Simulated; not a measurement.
# Gd (Gadolinium): which magnetic order is lowest

Does Gd (Gadolinium) prefer parallel or opposed moments?

Method: PBEsol with U = 3.6 eV on Gd f; plane-wave spin-polarised DFT, collinear, default PAW files, self-consistent single point.

Report form: the programs' logs are mostly left out.

In doubt: couplings from runs with rigid moments are approximate, which bears on exchange couplings and what follows from them.

### Step 1. The starting structure

The structure is hexagonal, space group P6_3/mmc (No. 194). The conventional cell has a = 3.636 Å, b = 3.636 Å, c = 5.783 Å, α = 90.00°, β = 90.00°, γ = 120.00°. Nearest to Gd lie 12 Gd at 3.57 to 3.64 Å.

### Step 2. Start 1: ferro ++

The first start has every moment pointing the same way.

Contents of input.yaml:

```yaml
crystal:
  lattice:
    - [3.636, 0.0, 0.0]
    - [-1.818, 3.1488683682, 0.0]
    - [0.0, 0.0, 5.7826]
  atoms:
    - { symbol: Gd, position: [0.3333333333, 0.6666666667, 0.25], spin: 7.0 }
    - { symbol: Gd, position: [0.6666666667, 0.3333333333, 0.75], spin: 7.0 }
magnetization:
  spin_polarized: true
kpoints:
  mp_grid: { grid: [14, 14, 8] }
hamiltonian:
  xc: pbesol
  hubbard: { sites: [{ species: Gd, l: f, u_eff: 3.6 }] }
scf:
  occupations: { method: fermi_dirac, width: 0.15 }
  lower_state_search: "off"
checkpoint:
  write: ground.run
  compress: false
  write_wavefunctions: false
  write_every: 100000
```

Command:

```
> dft run input.yaml --threads 2 --pin off --max-ram 5120MiB --backend cpu --events-out ev --progress --plain --runs-dir out
```

The job ended after 29 s (2 threads of Arm Neoverse V1, shared host; peak memory 0.65 GiB).

Site moment by atom:

```csv
atom,site moment (μB)
Gd1,7.43
Gd2,7.43
```

The run ends ferromagnetic, with moments up to 7.43 μB.

### Step 3. Order 2, typed as antiferro +−

Now an order with opposed moments, at the same cutoff and smearing.

input.yaml, the sections that differ from step 2:

```yaml
crystal:
  lattice:
    - [3.636, 0.0, 0.0]
    - [-1.818, 3.1488683682, 0.0]
    - [0.0, 0.0, 5.7826]
  atoms:
    - { symbol: Gd, position: [0.3333333333, 0.6666666667, 0.25], spin: 7.0 }
    - { symbol: Gd, position: [0.6666666667, 0.3333333333, 0.75], spin: -7.0 }
output:
  write_density: true
  write_potential: true
  elf: true
  volumetric_format: npy
# magnetization, kpoints, hamiltonian, scf, checkpoint: as in step 2
```

Wall time 69 s (2 threads); peak memory 0.76 GiB.

Site moment by atom:

| atom | site moment (μB) |
| --- | --- |
| Gd1 | 7.35 |
| Gd2 | -7.35 |

The run ends antiferromagnetic, with moments up to 7.35 μB, 13.0 meV an atom above the first run in free energy.

Spin density in the ac plane at fractional y = 0.333, with atoms of Gd within 0.2 Å of it.

Ten even steps from '0' (-13 e/Å³) to '9' (0 e/Å³), each cell a mean:
```
99999999999999
99999999999999
99999999999999
99999999756899
99999998402699
99999997301699
99999998645899
99999999988999
99999999999999
99999999999999
99999999999999
99999999999999
99999999999999
99999999999999
99999999999999
99999999999999
99999999999999
99999999999999
99999999999999
99999999999999
99999999999999
99999999999999
```
Columns run along a (3.6 Å), rows up along c (5.8 Å). Atoms in or near the plane, at fractional coordinates: Gd at (0.67, 0.75).

Valence density in the ac plane at fractional y = 0.333, with atoms of Gd within 0.2 Å of it. It is the smooth field of the valence electrons, not physical close to the nuclei.

Ten steps, logarithmic in the rise over the least value, from '_' (0 e/Å³) to '@' (13 e/Å³), each cell a mean:
```
______________....::::..____
____________..::======--::..
__________..--==******++--::
..________::==**%%@@%%##++--
..______..--++##@@@@@@%%**==
..______..--++%%@@@@@@%%**==
..________::++##%%@@@@##++--
__________..--++######**==::
____________::--==++++==::..
______________..::::::....__
____________________________
____________________________
____________________________
__........__________________
..::::::....________________
::::----::..______________..
::::----::..______________..
..::::::::..________________
..........__________________
____________________________
____________________________
____________________________
```
Columns run along a (3.6 Å), rows up along c (5.8 Å). Atoms in or near the plane, at fractional coordinates: Gd at (0.67, 0.75).

ELF in the ac plane at fractional y = 0.333, with atoms of Gd within 0.2 Å of it. It is the smooth field of the valence electrons, not physical close to the nuclei.

Values, 22 rows by 14 columns, each cell a mean:
```
0.24 0.35 0.41 0.38 0.28 0.18 0.14 0.16 0.22 0.26 0.24 0.18 0.14 0.15
0.17 0.30 0.39 0.34 0.22 0.14 0.19 0.35 0.51 0.58 0.55 0.42 0.24 0.14
0.14 0.22 0.32 0.26 0.16 0.17 0.38 0.62 0.76 0.80 0.79 0.70 0.48 0.24
0.15 0.16 0.23 0.19 0.14 0.28 0.61 0.79 0.81 0.76 0.79 0.82 0.71 0.42
0.18 0.14 0.19 0.16 0.15 0.36 0.71 0.82 0.67 0.40 0.54 0.81 0.78 0.53
0.19 0.14 0.19 0.16 0.15 0.37 0.72 0.82 0.63 0.32 0.48 0.80 0.78 0.54
0.16 0.15 0.23 0.18 0.14 0.30 0.64 0.80 0.80 0.71 0.76 0.82 0.72 0.45
0.14 0.20 0.30 0.24 0.15 0.19 0.45 0.68 0.80 0.82 0.81 0.74 0.55 0.28
0.16 0.27 0.38 0.32 0.20 0.14 0.24 0.43 0.60 0.67 0.64 0.50 0.30 0.16
0.23 0.34 0.41 0.38 0.27 0.17 0.14 0.18 0.26 0.31 0.29 0.21 0.15 0.14
0.27 0.31 0.33 0.32 0.29 0.23 0.19 0.17 0.17 0.18 0.17 0.17 0.18 0.21
0.22 0.21 0.20 0.21 0.22 0.24 0.27 0.29 0.30 0.30 0.30 0.30 0.28 0.25
0.15 0.14 0.14 0.14 0.15 0.18 0.26 0.37 0.47 0.51 0.50 0.42 0.31 0.21
0.14 0.16 0.19 0.18 0.15 0.15 0.21 0.35 0.52 0.60 0.57 0.43 0.25 0.15
0.17 0.25 0.31 0.29 0.22 0.16 0.18 0.31 0.50 0.60 0.57 0.38 0.21 0.14
0.23 0.34 0.41 0.38 0.29 0.18 0.17 0.28 0.48 0.59 0.55 0.35 0.19 0.14
0.23 0.35 0.42 0.39 0.29 0.19 0.17 0.27 0.47 0.59 0.55 0.35 0.19 0.15
0.19 0.28 0.34 0.32 0.24 0.16 0.18 0.30 0.49 0.60 0.56 0.37 0.20 0.14
0.14 0.18 0.22 0.21 0.17 0.14 0.20 0.34 0.52 0.60 0.57 0.42 0.24 0.15
0.14 0.13 0.14 0.14 0.14 0.17 0.26 0.37 0.49 0.54 0.52 0.43 0.30 0.19
0.20 0.18 0.18 0.18 0.19 0.22 0.27 0.32 0.35 0.36 0.36 0.34 0.30 0.25
0.27 0.29 0.29 0.29 0.28 0.25 0.21 0.19 0.19 0.19 0.19 0.19 0.21 0.23
```
Columns run along a (3.6 Å), rows up along c (5.8 Å). Atoms in or near the plane, at fractional coordinates: Gd at (0.67, 0.75).

### Step 4. Start 3: antiferro q=(0,0,1/2) +−+−

Wavevectors q are in fractions of the reciprocal vectors of the first cell as typed.

The cell is doubled to 4 atoms to hold this order.

input.yaml, the sections that differ from step 3:

```yaml
crystal:
  lattice:
    - [3.636, 0.0, 0.0]
    - [-1.818, 3.1488683682, 0.0]
    - [0.0, 0.0, 11.5652]
  atoms:
    - { symbol: Gd, position: [0.3333333333, 0.6666666667, 0.125], spin: 7.0 }
    - { symbol: Gd, position: [0.3333333333, 0.6666666667, 0.625], spin: -7.0 }
    - { symbol: Gd, position: [0.6666666667, 0.3333333333, 0.375], spin: 7.0 }
    - { symbol: Gd, position: [0.6666666667, 0.3333333333, 0.875], spin: -7.0 }
kpoints:
  mp_grid: { grid: [14, 14, 4] }
# magnetization, hamiltonian, scf, checkpoint: as in step 3
# output: removed
```

Elapsed: 57 s, on 2 threads; peak memory 1.2 GiB.

Site moment by atom:

| atom | site moment (μB) |
| --- | --- |
| Gd1 | 7.41 |
| Gd2 | -7.41 |
| Gd3 | 7.41 |
| Gd4 | -7.41 |

The run ends antiferromagnetic, with moments up to 7.41 μB, 6.15 meV an atom above the first run in free energy.

### Step 5. Run 4 (antiferro q=(0,1/2,1/2) +−+−)

The cell is doubled to 4 atoms to hold this order.

This run holds the same structure in another cell (b 3.636 → 7.272 Å, c 11.565 → 6.831 Å, α 90.0 → 57.8°, β 90.0 → 105.4°).

input.yaml, the sections that differ from step 4:

```yaml
crystal:
  lattice:
    - [3.636, 0.0, 0.0]
    - [-3.636, 6.2977367364, 0.0]
    - [-1.818, 3.1488683682, 5.7826]
  atoms:
    - { symbol: Gd, position: [0.3333333333, 0.2083333333, 0.25], spin: 7.0 }
    - { symbol: Gd, position: [0.3333333333, 0.7083333333, 0.25], spin: -7.0 }
    - { symbol: Gd, position: [0.6666666667, 0.7916666666, 0.75], spin: 7.0 }
    - { symbol: Gd, position: [0.6666666667, 0.2916666666, 0.75], spin: -7.0 }
kpoints:
  mp_grid: { grid: [16, 8, 16] }
# magnetization, hamiltonian, scf, checkpoint: as in step 4
```

The job ended after 6.3 min (2 threads; peak memory 4.6 GiB).

Residual by cycle:

cycle, log10 residual and a bar from the least value:
```
        1        0.7 ##############################
        2        0.3 ############################
        4       -1.1 #######################
        5       -1.5 #####################
        6       -1.8 ####################
        8       -3.8 ############
        9       -3.3 #############
       11       -3.8 ############
       12       -4.5 #########
       13       -5.3 #####
       15       -6.0 ##
       16       -6.6
```

The run was cut off at its time limit.

After 16 cycles the residual stands at 2.5e-7.

### Step 6. Order 5, typed as antiferro q=(0,1/2,0) +−+−

A self-consistent run from these starting moments shows which magnetic state they lead to.

The cell is doubled to 4 atoms to hold this order.

This run holds the same structure in another cell (b 3.636 → 7.272 Å, c 11.565 → 5.783 Å).

input.yaml, the sections that differ from step 5:

```yaml
crystal:
  lattice:
    - [3.636, 0.0, 0.0]
    - [-3.636, 6.2977367364, 0.0]
    - [0.0, 0.0, 5.7826]
  atoms:
    - { symbol: Gd, position: [0.3333333333, 0.3333333334, 0.25], spin: 7.0 }
    - { symbol: Gd, position: [0.3333333333, 0.8333333333, 0.25], spin: -7.0 }
    - { symbol: Gd, position: [0.6666666667, 0.1666666666, 0.75], spin: 7.0 }
    - { symbol: Gd, position: [0.6666666667, 0.6666666666, 0.75], spin: -7.0 }
kpoints:
  mp_grid: { grid: [14, 7, 8] }
# magnetization, hamiltonian, scf, checkpoint: as in step 5
```

The job ended after 3.4 min (2 threads; peak memory 2.1 GiB).

The run ends antiferromagnetic, with moments up to 7.36 μB, 14.1 meV an atom above the first run in free energy.

### Step 7. Run 6 (antiferro q=(0,1/2,0) +−−+)

The density is converged from the given moments; the state reached depends on that start.

The cell is doubled to 4 atoms to hold this order.

input.yaml, the sections that differ from step 6:

```yaml
crystal:
  lattice:
    - [3.636, 0.0, 0.0]
    - [-3.636, 6.2977367364, 0.0]
    - [0.0, 0.0, 5.7826]
  atoms:
    - { symbol: Gd, position: [0.3333333333, 0.3333333334, 0.25], spin: 7.0 }
    - { symbol: Gd, position: [0.3333333333, 0.8333333333, 0.25], spin: -7.0 }
    - { symbol: Gd, position: [0.6666666667, 0.1666666666, 0.75], spin: -7.0 }
    - { symbol: Gd, position: [0.6666666667, 0.6666666666, 0.75], spin: 7.0 }
# magnetization, kpoints, hamiltonian, scf, checkpoint: as in step 6
```

It took 3.2 min on 2 threads; peak memory 2.1 GiB.

The run ends antiferromagnetic, with moments up to 7.28 μB, 26.4 meV an atom above the first run in free energy.

### Step 8. Ranking

Lowest of the starts tried; no proof of the ground state. Ranking, by row:

| typed order | final state | order kept | energy over the lowest (meV an atom) | energy (meV a magnetic atom) | largest moment (μB) | net moment (μB a cell) | atoms |
| --- | --- | --- | --- | --- | --- | --- | --- |
| ferro ++ | ferromagnetic | yes | 0 | 0 | 7.431 | 15.42 | 2 |
| antiferro q=(0,0,1/2) +-+- | antiferromagnetic | yes | 6.151 | 6.151 | 7.408 | 0 | 4 |
| antiferro +- | antiferromagnetic | yes | 12.99 | 12.99 | 7.346 | 0 | 2 |
| antiferro q=(0,1/2,0) +-+- | antiferromagnetic | yes | 14.1 | 14.1 | 7.36 | 0 | 4 |
| antiferro q=(0,1/2,0) +--+ | antiferromagnetic | yes | 26.39 | 26.39 | 7.284 | 0 | 4 |

### Step 9. Against a Heisenberg model

Couplings from a run on the lowest state (rigid moments), the nearest shells, then any above a tenth of the largest J:

```
 pair  distance (Å)  mean J (meV)  range within the shell (meV)
Gd–Gd          3.57          3.24                             0
Gd–Gd          3.64          3.85                             0
Gd–Gd          5.10        -0.461                             0
Gd–Gd          5.78        -0.330                             0
Gd–Gd          6.26         0.152                             0
Gd–Gd          6.30         0.234                             0
Gd–Gd          6.83       -0.0523                             0
Gd–Gd          7.27       -0.0224                             0
```

With E = −Σ J e·e over ordered pairs, summed pair by pair out to 11.48 Å, the orders cost (meV a magnetic atom):

| typed order | self-consistent | from the couplings |
| --- | --- | --- |
| ferro ++ | 0.0 | 0.0 |
| antiferro q=(0,0,1/2) +-+- | 6.2 | 22.2 |
| antiferro +- | 13.0 | 43.0 |
| antiferro q=(0,1/2,0) +-+- | 14.1 | 43.4 |
| antiferro q=(0,1/2,0) +--+ | 26.4 | 66.9 |

### Step 10. Results

| Item | Value |
| --- | --- |
| lowest state found | ferromagnetic (typed ferro ++) |
| largest site moment in that state | 7.43 μB |
| net moment a cell in that state | 15.4 μB |
| next state | antiferromagnetic, 6.15 meV a magnetic atom higher |

In words: Of the runs that finished, the ferromagnetic state from the start «ferro ++» lies lowest, with moments up to 7.43 μB, 6.2 meV a magnetic atom below the next, an antiferromagnetic state. The moments on Gd change by no more than 2 % between the orders, so they keep their size. The couplings rank the orders as the self-consistent runs do, but miss their sizes by more than the largest. Not in the ranking, since the run did not finish: «antiferro q=(0,1/2,1/2) +−+−». These are free energies at a smearing of 0.15 eV; extrapolated to zero width the step to the next state is 14.2 meV a magnetic atom.

What this leaves open: Only free energies at a smearing of 0.15 eV are compared; with states at the Fermi level the differences shift at zero width. Only 5 distinct collinear end states were compared; further patterns, canted and longer-period orders are not in the ranking. The cell is a database entry; whether it is the phase that this substance takes at low temperature was not checked, so the results belong to this structure alone. The program's own search for lower states was off in the run that this rests on. The 4f shell is half filled, so it carries no orbital moment to first order.

[Logs and program files are shortened in this print: banners, set-up blocks, solver, clock and traceback lines can be left out without a mark of their own.]

[Logs are printed without paths, hosts, clocks, repeated set-up lines and the standing remarks that a program may print on its own settings, such as how far it seeks lower states.]

[Hosts, paths, dates, database ids (printed as entryN), source tags and the programs' standing remarks are cut or masked in the printed files.]

[Where a cell is said to come from a database of computed structures, the database is the Materials Project.]
